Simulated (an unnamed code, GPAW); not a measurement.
**Second-order optical response of Sn2SO (model structure)**

Wanted: χ(2) of Sn2SO (model structure) below and across the gap. The cell was made here by substitution or stacking, whether or not such a phase is known. The cell is first relaxed with the unnamed code.

Main program and level: GPAW 26.7.0; DFT, PBE, plane-wave PAW (GPAW data sets), scalar-relativistic, independent-particle second-harmonic generation.

This is a report of a sequence of runs, with most program output left out.

### 1. Set-up

The cell holds 4 atoms: 2 Sn, 1 S and 1 O. Cell: a = 4.022 Å, b = 3.700 Å, c = 29.230 Å, α = 90.0°, β = 90.0°, γ = 90.0°. The S of the upper face replaced by O in a single layer of SnS. Vacuum lies along c. The height across the vacuum is the one that the program set for its solve, not the one typed.

### 2. Relaxation

Spectra hang on bond lengths, so the cell is first brought to its minimum.

This step: DFT, PBE, plane-wave PAW, default files, scalar-relativistic, relaxation (unnamed code).

Contents of input.yaml:

```yaml
crystal:
  lattice:
    - [4.02227172, 0.0, 0.0]
    - [0.0, 3.70023012, 0.0]
    - [0.0, 0.0, 18.92544]
  atoms:
    - { symbol: Sn, position: [0.0, 0.0, 0.57172949] }
    - { symbol: Sn, position: [0.5, 0.5, 0.42827051] }
    - { symbol: S, position: [0.0991, 0.0, 0.44463758] }
    - { symbol: O, position: [0.5991, 0.5, 0.55536242] }
  periodic: [true, true, false]
kpoints:
  mp_grid: { grid: [6, 6, 1] }
scf:
  occupations: { method: fermi_dirac, width: 0.05 }
hamiltonian:
  xc: pbe
output:
  forces: true
  stress: true
relax:
  f_tol: 0.02
  max_steps: 50
  cell: {}
```

Command:

```sh
dft run input.yaml --threads 1 --pin off --max-ram 4096MiB --backend cpu --events-out ev --progress --plain --runs-dir out
```

Wall time 5.2 min (1 thread of Arm Neoverse V1, shared host); peak memory 0.58 GiB.

With the open boundary the program solves in a cell lengthened to 29.2 Å along the normal; volumes below are of that cell.

The steps of the relaxation:

```
step  energy less that of the first step (eV)  largest force component (eV/Å)  volume (Å³)
   1                                   0.0000                          1.7051       435.04
   2                                  -0.6028                          1.0240       437.77
   3                                  -0.8311                          0.3417       442.15
   4                                  -0.9240                          0.2816       458.89
   5                                  -0.9332                          0.2015       464.25
   6                                  -0.9453                          0.0751       470.78
   7                                  -0.9488                          0.0792       475.28
   8                                  -0.9540                          0.0363       481.86
   9                                  -0.9558                          0.0301       482.67
  10                                  -0.9564                          0.0152       481.42
  11                                  -0.9567                          0.0097       480.45
 12*                                  -0.9838                          0.0081       480.45
  13                                  -0.9885                          0.0196       487.88
  14                                  -0.9897                          0.0587       498.93
  15                                  -0.9807                          0.2006       503.85
  16                                  -0.9898                          0.0147       500.08
 17*                                  -0.9971                          0.0149       500.08
  18                                  -0.9971                          0.0080       502.61
  19                                  -0.9967                          0.0082       506.39
 20*                                  -0.9983                          0.0082       506.39
```

Relaxation steps marked * repeat the geometry before them on a plane-wave basis chosen anew for their cell, so energy and pressure can jump there. Relaxation step 15 was tried and not accepted.

Forces are held to the 2 operations that the run works with; a distortion that breaks them can't arise in this run.

```
cell as run  before  after   change
      a (Å)   4.022  4.759  +18.3 %
      b (Å)   3.700  3.640   -1.6 %
```

The atoms that moved most (Å, along periodic axes as changes of fractional coordinates times the final cell, across vacuum about the mean position):

```
atom      dx     dy      dz  length
 Sn1  -0.565  0.000   0.077   0.570
  O4   0.311  0.000  -0.311   0.440
  S3   0.175  0.000   0.180   0.251
 Sn2   0.079  0.000   0.054   0.095
```

Final coordinates:

```xyz
4
Lattice="4.7588 0.0000 0.0000 0.0000 3.6404 0.0000 0.0000 0.0000 29.2300" Properties=species:S:1:pos:R:3
Sn   -0.5648    0.0000   10.8975
Sn    2.4579    1.8202    8.1590
S     0.6471    0.0000    8.5947
O     3.1618    1.8202   10.1996
```

The relaxation ends with a largest force component of 0.0082 eV/Å.

### 3. Ground state

First the ground state: is it a metal or has it a gap?

This step: DFT, PBE, plane-wave PAW (GPAW data sets), scalar-relativistic, ground state (GPAW 26.7.0).

The cell differs from the one that the last finished run ended in (c 29.230 → 18.925 Å).

Contents of gs.py:

```python
from ase import Atoms
from ase.dft.bandgap import bandgap
from gpaw import GPAW, PW, FermiDirac

atoms = Atoms(['Sn', 'Sn', 'S', 'O'],
              cell=[[4.75883142, 0.00000000, 0.00000000],
                    [0.00000000, 3.64044606, 0.00000000],
                    [0.00000000, 0.00000000, 18.92544000]],
              scaled_positions=[[0.88132196, 0.00000000, 0.57234998],
                                [0.51649877, 0.50000000, 0.42765002],
                                [0.13596949, 0.00000000, 0.45066931],
                                [0.66440977, 0.50000000, 0.53547356]],
              pbc=[True, True, False])
atoms.calc = GPAW(mode=PW(450), xc='PBE', kpts={'size': (5, 6, 1), 'gamma': True},
                  occupations=FermiDirac(0.05), maxiter=150, txt='gs.txt')
print('energy (eV)', atoms.get_potential_energy())
print('Fermi level (eV)', atoms.calc.get_fermi_level())
print('valence electrons', atoms.calc.get_number_of_electrons())
print('gap (eV)', bandgap(atoms.calc, output=None)[0])
print('direct gap (eV)', bandgap(atoms.calc, direct=True, output=None)[0])
atoms.calc.write('gs.gpw')
```

Command:

```sh
OMP_NUM_THREADS=1 python gs.py
```

Read-outs, printed or worked out from the files:

```
energy                 : -19.37 eV
Fermi energy           : -1.575 eV
gap on the k-mesh      : 1.791 eV
direct gap on the mesh : 1.915 eV
electrons              : 40
```

There is a gap, 1.79 eV on this mesh (points off the mesh can give less).

### 4. Momentum matrix elements

First the matrix elements, on the mesh without point-group folding.

This step: DFT, PBE, plane-wave PAW (GPAW data sets), scalar-relativistic, bands at fixed density, momentum matrix elements (GPAW 26.7.0).

Contents of nlo.py:

```python
from ase.dft.bandgap import bandgap
from gpaw import GPAW, FermiDirac
from gpaw.nlopt.matrixel import make_nlodata

calc = GPAW('gs.gpw').fixed_density(kpts={'size': (12, 15, 1), 'gamma': True}, nbands=42, convergence={'bands': 36},
                                    occupations=FermiDirac(0.001), symmetry={'point_group': False, 'time_reversal': True}, txt='nlo.txt')
print('gap (eV)', bandgap(calc, output=None)[0])
print('direct gap (eV)', bandgap(calc, direct=True, output=None)[0])
calc.write('nlo.gpw', mode='all')
make_nlodata('nlo.gpw', ni=8, nf=36).write('mml.npz')
```

Command:

```sh
OMP_NUM_THREADS=1 python nlo.py
```

Numbers from this step:

* direct gap on the mesh: 1.932 eV

### 5. Second-harmonic generation

The second-order response, which needs sums over three bands.

This step: DFT, PBE, plane-wave PAW (GPAW data sets), scalar-relativistic, independent-particle second-harmonic generation (GPAW 26.7.0).

Contents of shg.py:

```python
import numpy as np
from gpaw.mpi import world
from gpaw.nlopt.basic import NLOData
from gpaw.nlopt.shg import get_shg

nlodata = NLOData.load('mml.npz', comm=world)
w = np.linspace(0.05, 6, 121)
for pol in ['xxx', 'xxz', 'xyy', 'xzz']:
    x = get_shg(nlodata, freqs=w, eta=0.1, pol=pol, eshift=0.5, gauge='lg', out_name=f'shg_{pol}.npy')
    np.savetxt(f'shg_{pol}.txt', np.c_[w, x[1].real * 1e12, x[1].imag * 1e12], fmt='%.5g', header='eV, Re and Im chi(2) in pm/V')
```

Command:

```sh
OMP_NUM_THREADS=1 python shg.py
```

Read-outs, printed or worked out from the files:

```
largest chi(2) component at low energy : 27.56 nm pm/V
largest chi(2) at a resonance          : 680.8 nm pm/V
```

Table of |χ(2)(−2ω;ω,ω)| by pump photon energy; values in nm pm/V:

```
pump photon energy (eV)   xxx   xxz   xyy   xzz
                   0.25  16.5  28.6  20.6  6.19
                   0.50  21.5  32.5  22.8  6.22
                   0.75  34.2  41.0  27.2  6.24
                   1.00  71.8  61.6  36.3  6.12
                   1.25   241   130  62.6  5.99
                   1.50   446   114   124  8.54
                   1.75   539   120   234  5.90
                   2.00   618   134   305  29.5
                   2.25   407   161   430  57.8
                   2.50   250  82.3   657  39.1
                   2.75   167  98.4   217  56.9
                   3.00   100  88.0   306  76.9
                   3.25  45.1  58.4   195  45.7
                   3.50  58.9  43.1   173  32.4
                   3.75  63.2  61.3   103  65.8
                   4.00  27.2  48.0  72.4  26.8
                   4.25  68.9  50.2  36.1  20.0
                   4.50  49.4  16.3  43.5  14.3
                   4.75  35.6  52.6  65.1  29.5
                   5.00  36.3  29.8  88.8  18.6
                   5.25  14.8  8.78  59.8  14.6
                   5.50  28.9  13.1  61.2  18.1
                   5.75  35.8  6.17  50.7  47.2
                   6.00  9.21  21.1  50.5  18.7
```

### 6. What came out

```yaml
largest_chi_2_component_at_low_energy_second_harmonic_generation_xxz_scissors_0p5_ev: 27.6 nm pm/V
```

What this shows: The largest component at low energy is 27.6 nm pm/V with a scissors shift of 0.5 eV; the highest resonance of the components run reaches 681 nm pm/V on the program's fine grid, a height that hangs on mesh and broadening. Heights and fine structure depend on the k-mesh and the broadening typed. These are independent-particle sums without local fields or excitons; the scissors shift is typed, and χ(2) falls as the gap grows. The scripts print values over the cell's volume; the tables give them times the cell height, 1.89 nm. Besides steps told in other documents, this task had 2 steps that the program refused or didn't finish and 2 runs with a known fault of program or setting; those not told in a step above aren't shown.

[Machine, clock and banner lines and Python warnings are left out of the logs.]

[Logs are printed without paths, hosts, clocks, repeated set-up lines and the standing remarks that a program may print on its own settings, such as how far it seeks lower states.]

[Hosts, paths, dates, database ids (printed as entryN), source tags and the programs' standing remarks are cut or masked in the printed files.]
